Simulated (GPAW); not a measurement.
# Dielectric function and optical constants of Ag2O

Aim: the dielectric function of Ag2O, and the optical constants that follow from it. The cell comes from an older database entry, whose edges can differ from later determinations, mostly by under a per cent.

Program: GPAW 26.7.0. Level of theory: DFT, PBE, plane-wave PAW (GPAW data sets), scalar-relativistic, RPA, optical limit. Results are calculated unless marked as measured.

The database entry behind the starting cell is an old determination (1922), so it need not match the best structure at ambient conditions.

## Step 1: Starting point

Symmetry: Pn-3m, No. 224, cubic system. Conventional cell: a = 4.718 Å, b = 4.718 Å, c = 4.718 Å, α = 90.00°, β = 90.00°, γ = 90.00°. Ag has 2 O at 2.04 Å nearest. Nearest to O lie 4 Ag at 2.04 Å. Farther neighbours and most contacts between anions are not listed.

## Step 2: Ground state

First the ground state: is it a metal or has it a gap?

This step: DFT, PBE, plane-wave PAW (GPAW data sets), scalar-relativistic, ground state (GPAW 26.7.0).

gs.py

```python
from ase import Atoms
from ase.dft.bandgap import bandgap
from gpaw import GPAW, PW, FermiDirac

atoms = Atoms(['Ag', 'Ag', 'Ag', 'Ag', 'O', 'O'],
              cell=[[4.718000000000, 0.000000000000, 0.000000000000],
                    [0.000000000000, 4.718000000000, 0.000000000000],
                    [0.000000000000, 0.000000000000, 4.718000000000]],
              scaled_positions=[[0.750000000000, 0.250000000000, 0.750000000000],
                                [0.750000000000, 0.750000000000, 0.250000000000],
                                [0.250000000000, 0.750000000000, 0.750000000000],
                                [0.250000000000, 0.250000000000, 0.250000000000],
                                [0.500000000000, 0.500000000000, 0.500000000000],
                                [0.000000000000, 0.000000000000, 0.000000000000]],
              pbc=[True, True, True])
atoms.calc = GPAW(mode=PW(500), xc='PBE', kpts={'size': (5, 5, 5), 'gamma': True},
                  occupations=FermiDirac(0.05), maxiter=150, txt='gs.txt')
print('energy (eV)', atoms.get_potential_energy())
print('Fermi level (eV)', atoms.calc.get_fermi_level())
print('valence electrons', atoms.calc.get_number_of_electrons())
print('gap (eV)', bandgap(atoms.calc, output=None)[0])
print('direct gap (eV)', bandgap(atoms.calc, direct=True, output=None)[0])
atoms.calc.write('gs.gpw')
```

On the command line:

```console
$ OMP_NUM_THREADS=1 python gs.py
```

Numbers of over 12 decimals in the logs are rounded to 6 here.

The program printed:

```text
__  _  _
 | _ |_)|_||  |
 |__||  | ||/\| - 26.7.0

Versions:
  Python: 3.12.14
  ASE:    3.29.0
  Numpy:  2.5.5
  Scipy:  1.18.1
  Libxc:  7.0.0

Input parameters:
  mode=PW(ecut=500.0),
  kpts=MonkhorstPack(size=(5, 5, 5), gamma=True),
  maxiter=150,
  occupations=Occupations(name='fermi-dirac', width=0.05, fixmagmom=False),
  xc=XC(name='PBE')

Diagonalizing LCAO Hamiltonian
Converting LCAO to pw mode
    .-----------.
   /|           |
  / | Ag        |
 *  |           |
 |  |      Ag   |
 |  |    O  Ag  |
 |  .-----------.
 | / Ag        /
 |/           /
 O-----------*

Atoms  # Å, Bohr magnetons
|   | symbol |        x |        y |        z |    initial magnetic moments |
| 0 |     Ag | 3.538500 | 1.179500 | 3.538500 | ( 0.0000,  0.0000,  0.0000) |
| 1 |     Ag | 3.538500 | 3.538500 | 1.179500 | ( 0.0000,  0.0000,  0.0000) |
| 2 |     Ag | 1.179500 | 3.538500 | 3.538500 | ( 0.0000,  0.0000,  0.0000) |
| 3 |     Ag | 1.179500 | 1.179500 | 1.179500 | ( 0.0000,  0.0000,  0.0000) |
| 4 |      O | 2.359000 | 2.359000 | 2.359000 | ( 0.0000,  0.0000,  0.0000) |
| 5 |      O | 0.000000 | 0.000000 | 0.000000 | ( 0.0000,  0.0000,  0.0000) |

Unit cell  # Å
| periodic |        x |        y |        z |  lengths |    angles |
|      yes | 4.718000 | 0.000000 | 0.000000 | 4.718000 | 90.000000 |
|      yes | 0.000000 | 4.718000 | 0.000000 | 4.718000 | 90.000000 |
|      yes | 0.000000 | 0.000000 | 4.718000 | 4.718000 | 90.000000 |

Number of symmetries: 24
Symmetry operations  # r_c * U_cc + t_c -> r_c
|    | kind |            matrix            |
|  0 |  E   |  1, 0, 0,  0, 1, 0,  0, 0, 1 |
|  1 |  σ   |  1, 0, 0,  0, 0, 1,  0, 1, 0 |
|  2 |  σ   |  1, 0, 0,  0, 0,-1,  0,-1, 0 |
|  3 |  C2  |  1, 0, 0,  0,-1, 0,  0, 0,-1 |
|  4 |  σ   |  0, 1, 0,  1, 0, 0,  0, 0, 1 |
|  5 |  C3  |  0, 1, 0,  0, 0, 1,  1, 0, 0 |
|  6 |  C3  |  0, 1, 0,  0, 0,-1, -1, 0, 0 |
|  7 |  S4  |  0, 1, 0, -1, 0, 0,  0, 0,-1 |
|  8 |  C3  |  0, 0, 1,  1, 0, 0,  0, 1, 0 |
|  9 |  σ   |  0, 0, 1,  0, 1, 0,  1, 0, 0 |
| 10 |  S4  |  0, 0, 1,  0,-1, 0, -1, 0, 0 |
| 11 |  C3  |  0, 0, 1, -1, 0, 0,  0,-1, 0 |
| 12 |  C3  |  0, 0,-1,  1, 0, 0,  0,-1, 0 |
| 13 |  σ   |  0, 0,-1,  0, 1, 0, -1, 0, 0 |
| 14 |  S4  |  0, 0,-1,  0,-1, 0,  1, 0, 0 |
| 15 |  C3  |  0, 0,-1, -1, 0, 0,  0, 1, 0 |
| 16 |  S4  |  0,-1, 0,  1, 0, 0,  0, 0,-1 |
| 17 |  C3  |  0,-1, 0,  0, 0, 1, -1, 0, 0 |
| 18 |  C3  |  0,-1, 0,  0, 0,-1,  1, 0, 0 |
| 19 |  σ   |  0,-1, 0, -1, 0, 0,  0, 0, 1 |
| 20 |  C2  | -1, 0, 0,  0, 1, 0,  0, 0,-1 |
| 21 |  S4  | -1, 0, 0,  0, 0, 1,  0,-1, 0 |
| 22 |  S4  | -1, 0, 0,  0, 0,-1,  0, 1, 0 |
| 23 |  C2  | -1, 0, 0,  0,-1, 0,  0, 0, 1 |

BZ-sampling:
  Number of BZ points: 125
  Number of IBZ points: 10

  Monkhorst-Pack size: [5, 5, 5]
  Monkhorst-Pack shift: [0, 0, 0]

K-points  # in reciprocal-cell coordinates
|   |                                coordinates |     weight |
| 0 | (  0.00000000,   0.00000000,   0.00000000) | 0.00800000 |
| 1 | (  0.20000000,   0.00000000,   0.00000000) | 0.04800000 |
| 2 | (  0.20000000,   0.20000000,   0.00000000) | 0.09600000 |
| 3 | (  0.20000000,   0.20000000,   0.20000000) | 0.06400000 |
| 4 | (  0.40000000,   0.00000000,   0.00000000) | 0.04800000 |
| 5 | (  0.40000000,   0.20000000,   0.00000000) | 0.19200000 |
| 6 | (  0.40000000,   0.20000000,   0.20000000) | 0.19200000 |
| 7 | (  0.40000000,   0.40000000,   0.00000000) | 0.09600000 |
| 8 | (  0.40000000,   0.40000000,   0.20000000) | 0.19200000 |
| 9 | (  0.40000000,   0.40000000,   0.40000000) | 0.06400000 |

Plane wave coefficients: 2674
Cutoff: 500.0 eV

Spin-components: 1 (collinear spins)
Bands:           52
Projectors:      34
Spin-degeneracy: 2
Datatype:        complex128

Parallelization:
  kpt:    1
  domain: 1
  band:   1

Density:
  Valence electrons: 80.0
  Components: 1
  Grid points: [25 25 25]
  Charge: 0.0  # |e|

Potential:
  Grid points: [25 25 25]

species:
  Ag:
    name:    Silver
    id:
    Z:       47.0
    valence: 17
    core:    30
    charge:  0.0  # [|e|]
    compensation charges:
      type: gauss
      rc: 0.40  # [Å]
      lmax: 2
    cutoffs:
      filter: 2.35  # [Å]
      core: 2.19  # [Å]
    projectors
    | kind |    occ | energy [eV] | rcut [Å] |
    |   5s |  1.000 |      -4.401 |    1.286 |
    |   4p |  6.000 |     -58.577 |    1.328 |
    |   5p |  0.000 |      -0.738 |    1.328 |
    |   4d | 10.000 |      -7.446 |    1.180 |
    |    s |        |      22.811 |    1.286 |
    |    d |        |      19.766 |    1.180 |

    Using partial waves for Ag as LCAO basis

  O:
    name:    Oxygen
    id:
    Z:       8.0
    valence: 6
    core:    2
    charge:  0.0  # [|e|]
    compensation charges:
      type: gauss
      rc: 0.21  # [Å]
      lmax: 2
    cutoffs:
      filter: 1.17  # [Å]
      core: 0.83  # [Å]
    projectors
    | kind |    occ | energy [eV] | rcut [Å] |
    |   2s |  2.000 |     -23.961 |    0.688 |
    |   2p |  4.000 |      -9.029 |    0.598 |
    |    s |        |       3.251 |    0.688 |
    |    p |        |      18.182 |    0.598 |
    |    d |        |       0.000 |    0.619 |

    Using partial waves for O as LCAO basis

Reference energy: -582473.010017  # eV

eigensolver:
  PPCG
  Converge bands: occupied
  niter=2

density mixing:
  MSR1-Mixer
  Pratt-step length: 0.05
  Maximum mixing coefficient: 0.75
  Old densities: 10
  SVD Regularization: 0.005
  Good broyden scale: 1.0
  Trust region scale: 1.0
  Backstep threshold: 4.0
  History deletion threshold: 6.0
  Fourier metric: weight=20.0, sigma=0.015

occupation numbers:
  Fermi-Dirac:
    width: 0.0500  # eV

poisson solver:
  ecut: 4000.0  # eV

xc functional:
  name: PBE with 2 nearest neighbor stencil

convergence criteria:
- Maximum [total energy] change in last 3 cyles: 0.0005 eV / valence electron
- Maximum integral of absolute [dens]ity change: 0.0001 electrons / valence electron
- Maximum integral of absolute [eigenst]ate change: 4e-08 eV^2 / valence electron
maximum number of iterations: 150

SCF iterations
|iter     |      energy | eigst |  dens |
|iter:   1||  -25.199365 | -0.41 |       |
|iter:   2||  -23.992073 | -2.03 | -1.28 |
|iter:   3||  -21.545393 | -1.00 | -1.34 |
|iter:   4||  -21.505272 | -2.84 | -1.89 |
|iter:   5||  -21.491896 | -3.44 | -2.11 |
|iter:   6||  -21.490899c| -4.42 | -2.84 |
|iter:   7||  -21.490875c| -5.66 | -3.38 |
|iter:   8||  -21.490903c| -5.84 | -3.71 |
|iter:   9||  -21.490886c| -6.24 | -3.96 |
|iter:  10||  -21.490886c| -8.13c| -4.66c|

Converged in 10 steps
SCF loop duration: 38.393 s (3.839 s/step)
Energy contributions relative to reference atoms: (reference = -582473.010017)

Energy contributions:
  Kinetic:          26.625951
  Coulomb:         -28.952756
  Zero:              0.361048
  External:          0.000000
  Xc:              -19.523851
  Entropy:          -0.002557
  Spinorbit:         0.000000
  ----------------------------
  Free energy:     -21.492164
  Extrapolated:    -21.490886

dipole moment: (-13.283482, -13.283482, -13.283482)  # |e|*Ang

Fermi level: 4.926
Eigenvalues  # (at kpt = [0.000, 0.000, 0.000])
| band index |      eig [eV] | occ [0-2] |
|          0 |       -49.824 |     2.000 |
|        ... |               |           |
|         33 |         2.024 |     2.000 |
|         34 |         2.193 |     2.000 |
|         35 |         2.193 |     2.000 |
|         36 |         2.193 |     2.000 |
|         37 |         4.849 |     1.643 |
|         38 |         4.849 |     1.643 |
|         39 |         4.849 |     1.643 |
|         40 |         4.867 |     1.530 |
|         41 |         6.811 |     0.000 |
|         42 |         6.811 |     0.000 |
|         43 |        12.126 |     0.000 |
|         44 |        12.126 |     0.000 |
|         45 |        12.126 |     0.000 |
|         46 |        13.424 |     0.000 |
|         47 |        13.530 |     0.000 |
|         48 |        13.530 |     0.000 |
|        ... |               |           |
|         51 |        18.384 |     0.000 |

No gap
No difference between direct/indirect transitions

--- standard output ---
energy (eV) -21.490886
Fermi level (eV) 4.925754
valence electrons 80.0
gap (eV) 0.0
direct gap (eV) 0.0
```

It took 43 s on 1 thread of Arm Neoverse N1, shared host; peak memory 0.19 GiB.

This step gave:

| Quantity | Value |
| --- | --- |
| energy | -21.49 eV |
| Fermi energy | 4.926 eV |
| electrons | 80 |

There are states at the Fermi level within the smearing, so the occupations stay smeared and the carriers get a Drude term.

## Step 3: Bands for the response

The response needs many more empty bands than the density does.

This step: DFT, PBE, plane-wave PAW (GPAW data sets), scalar-relativistic, bands at fixed density (GPAW 26.7.0).

nscf.py

```python
from ase.dft.bandgap import bandgap
from gpaw import GPAW, FermiDirac

calc = GPAW('gs.gpw').fixed_density(kpts={'size': (7, 7, 7), 'gamma': True}, nbands=93, convergence={'bands': 87},
                                    occupations=FermiDirac(0.05), txt='nscf.txt')
print('gap (eV)', bandgap(calc, output=None)[0])
print('direct gap (eV)', bandgap(calc, direct=True, output=None)[0])
print('top band over the Fermi level (eV)', min(calc.get_eigenvalues(kpt=k)[86] for k in range(len(calc.get_ibz_k_points()))) - calc.get_fermi_level())
calc.write('full.gpw', mode='all')
```

On the command line:

```console
$ OMP_NUM_THREADS=1 python nscf.py
```

The program printed:

```text
Diagonalizing LCAO Hamiltonian
Converting LCAO to pw mode
convergence criteria:
- Maximum integral of absolute [eigenst]ate change: 4e-08 eV^2 / valence electron
maximum number of iterations: 150

SCF iterations
|iter     |      energy | eigst |  dens |
|iter:   1||             | +3.11 |       |
|iter:   2||             | +1.79 |       |
|iter:   3||             | +0.76 |       |
|iter:   4||             | -0.48 |       |
|iter:   5||             | -1.44 |       |
|iter:   6||             | -2.36 |       |
|iter:   7||             | -3.04 |       |
|iter:   8||             | -3.77 |       |
|iter:   9||             | -4.29 |       |
|iter:  10||             | -4.80 |       |
|iter:  11||             | -5.14 |       |
|iter:  12||             | -5.40 |       |
|iter:  13||             | -5.65 |       |
|iter:  14||             | -5.84 |       |
|iter:  15||             | -6.03 |       |
|iter:  16||             | -6.13 |       |
|iter:  17||             | -6.38 |       |
|iter:  18||             | -6.55 |       |
|iter:  19||             | -6.70 |       |
|iter:  20||             | -6.83 |       |
|iter:  21||             | -7.02 |       |
|iter:  22||             | -7.15 |       |
|iter:  23||             | -7.29 |       |
|iter:  24||             | -7.32 |       |
|iter:  25||             | -7.58c|       |
SCF steps: 25
  __  _  _
 | _ |_)|_||  |
 |__||  | ||/\| - 26.7.0

Versions:
  Python: 3.12.14
  ASE:    3.29.0
  Numpy:  2.5.5
  Scipy:  1.18.1
  Libxc:  7.0.0

Input parameters:
  mode=PW(ecut=500.0),
  convergence={'bands': 87},
  gpts=array([25, 25, 25]),
  kpts=MonkhorstPack(size=(7, 7, 7), gamma=True),
  maxiter=150,
  nbands=93,
  occupations=Occupations(name='fermi-dirac', width=0.05, fixmagmom=False),
  parallel={},
  xc=XC(name='PBE')

--- standard output ---
gap (eV) 0.0
direct gap (eV) 0.0
top band over the Fermi level (eV) 29.961484
```

The job ended after 4.3 min (1 thread; peak memory 0.27 GiB).

[end of part 1 of 2]

[Machine, clock and banner lines and Python warnings are left out of the logs.]

[Logs are printed without paths, hosts, clocks, repeated set-up lines and the standing remarks that a program may print on its own settings, such as how far it seeks lower states.]

[Hosts, paths, dates, database ids (printed as entryN), source tags and the programs' standing remarks are cut or masked in the printed files.]
